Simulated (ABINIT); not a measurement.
Two runs on Ga2O3 (R-3c).

Symmetry: R-3c, No. 167, trigonal system. The conventional cell has a = 4.997 Å, b = 4.997 Å, c = 13.451 Å, α = 90.00°, β = 90.00°, γ = 120.00°. Ga has 6 O at 1.93 to 2.08 Å nearest. O has 4 Ga at 1.93 to 2.08 Å nearest. Farther neighbours and most contacts between anions are not listed.

```xyz
10
Lattice="2.4987 1.4426 4.4835 -2.4987 1.4426 4.4835 0.0000 -2.8852 4.4835" Properties=species:S:1:pos:R:3 pbc="T T T"
Ga    0.0000    0.0000   11.5082
Ga    0.0000    0.0000    8.6678
Ga    0.0000    0.0000    1.9425
Ga    0.0000    0.0000    4.7829
O     0.7575    1.5732    5.6044
O     0.9837   -1.4426    5.6044
O    -1.7412   -0.1306    5.6044
O    -0.7575   -1.5732    7.8462
O     1.7412    0.1306    7.8462
O    -0.9837    1.4426    7.8462
```

The cell and positions are those that the Materials Project relaxed with its own functionals (PBE, PBE+U or r2SCAN), kept fixed. This is not the form that Ga2O3 usually takes at ambient conditions.

The first (ABINIT, G0W0 on PBE, norm-conserving files, 4×4×4 mesh, 166 bands, screening to 103.4 eV, Godby-Needs plasmon pole) moved the gap on the mesh from 2.86 eV to 4.25 eV.

**Question.** What gap does the second give (ABINIT, evGW0 on PBE, norm-conserving files, 4×4×4 mesh, 166 bands, screening to 103.4 eV, Godby-Needs plasmon pole, carried to self-consistency)?

4.46 eV, that is +0.21 eV from the first. Updating the levels in G widens the gap a little.

The many-body steps are scalar-relativistic: spin-orbit coupling is not in them.

Measured cost of this study's runs, whether or not they are used above (ABINIT, PBE, Ga2O3, 10 atoms, k-mesh 4×4×4, cutoff 45 Ha), all on 8 MPI ranks of Arm Neoverse V2, shared host:

| run | bands | screening cutoff | frequencies | runs | wall time |
| --- | --- | --- | --- | --- | --- |
| SCF | – | – | – | 1 | 67 s |
| states at fixed density | 182 | – | – | 1 | 1.9 min |
| screening | 166 | 3.8 Ha | plasmon pole | 1 | 7.2 min |
| G0W0 self-energy | 166 | 3.8 Ha | plasmon pole | 1 | 19 s |
| evGW0 self-energy, one cycle | 166 | 3.8 Ha | plasmon pole | 3 | 15 to 16 min each |

Each time is that of one step. Some steps read the files of earlier runs, which need not all be listed here.

[Paths, hosts, dates, memory and timing lines, banners, echoed tables and standing remarks are left out of the program output.]

[Logs are printed without paths, hosts, clocks, repeated set-up lines and the standing remarks that a program may print on its own settings, such as how far it seeks lower states.]

[Runs of the session that timed out or met a known fault of the program may be left out.]

[Hosts, paths, dates, database ids (printed as entryN), source tags and the programs' standing remarks are cut or masked in the printed files.]

[G0W0 gaps are taken among the corrected bands and points alone; a level outside them can change the order at an edge.]

[Where the unnamed code stands beside ABINIT at settings called matched, ABINIT's density can come from a denser mesh and the files from another edition; pairs whose starting gaps differed by over 0.03 eV were left out, so agreement reads better than it is.]
